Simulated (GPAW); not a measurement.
Entries from a set of simulations; values are calculated unless marked as measured.

```json
{"subject": "GaN (P6_3mc): G0W0 with GPAW, start to end", "lattice_ang": [[3.18, 0.0, 0.0], [-1.59, 2.754, 0.0], [0.0, 0.0, 5.166]], "atoms": [["Ga", 0.3333, 0.6667, 0.0], ["Ga", 0.6667, 0.3333, 0.5], ["N", 0.3333, 0.6667, 0.375], ["N", 0.6667, 0.3333, 0.875]], "method": "DFT, PBE, plane waves, PAW (and 1 further level or step)", "program": "GPAW 26.7.0", "settings_of_one_run": "cutoff 600 eV, GPAW PAW setups 1.2.1 data release, 6×6×4 k-mesh, nbands 153", "cost": "3 runs, 2.3 min in all on 8 MPI ranks of Intel Xeon Platinum 8488C (Sapphire Rapids), shared host (the runs of this entry)", "notes": "The database entry behind the starting cell differs from later determinations by our own check (about 0.3 % short, ideal inner coordinate). The cell and positions come from the Crystallography Open Database and are kept as given unless a step says otherwise. Limits: no spin-orbit coupling. Bands and cutoff are finite, so the gap is not at the basis limit. The miss can reach some tenths of an eV and take either sign; the mesh is an error of its own.", "results": {"pbe_gap": "2.05 eV, direct", "g0w0_gap_on_the_mesh": "3.48 eV", "gw_settings": "6×6×4 mesh, 143 bands, screening to 125 eV, Godby-Needs plasmon pole", "known_limits": "not at the basis limit; no spin-orbit coupling"}}
```

[Paths, hosts, dates, memory and timing lines, banners, echoed tables and standing remarks are left out of the program output.]

[Logs are printed without paths, hosts, clocks, repeated set-up lines and the standing remarks that a program may print on its own settings, such as how far it seeks lower states.]

[Runs of the session that timed out or met a known fault of the program may be left out.]

[Hosts, paths, dates, database ids (printed as entryN), source tags and the programs' standing remarks are cut or masked in the printed files.]
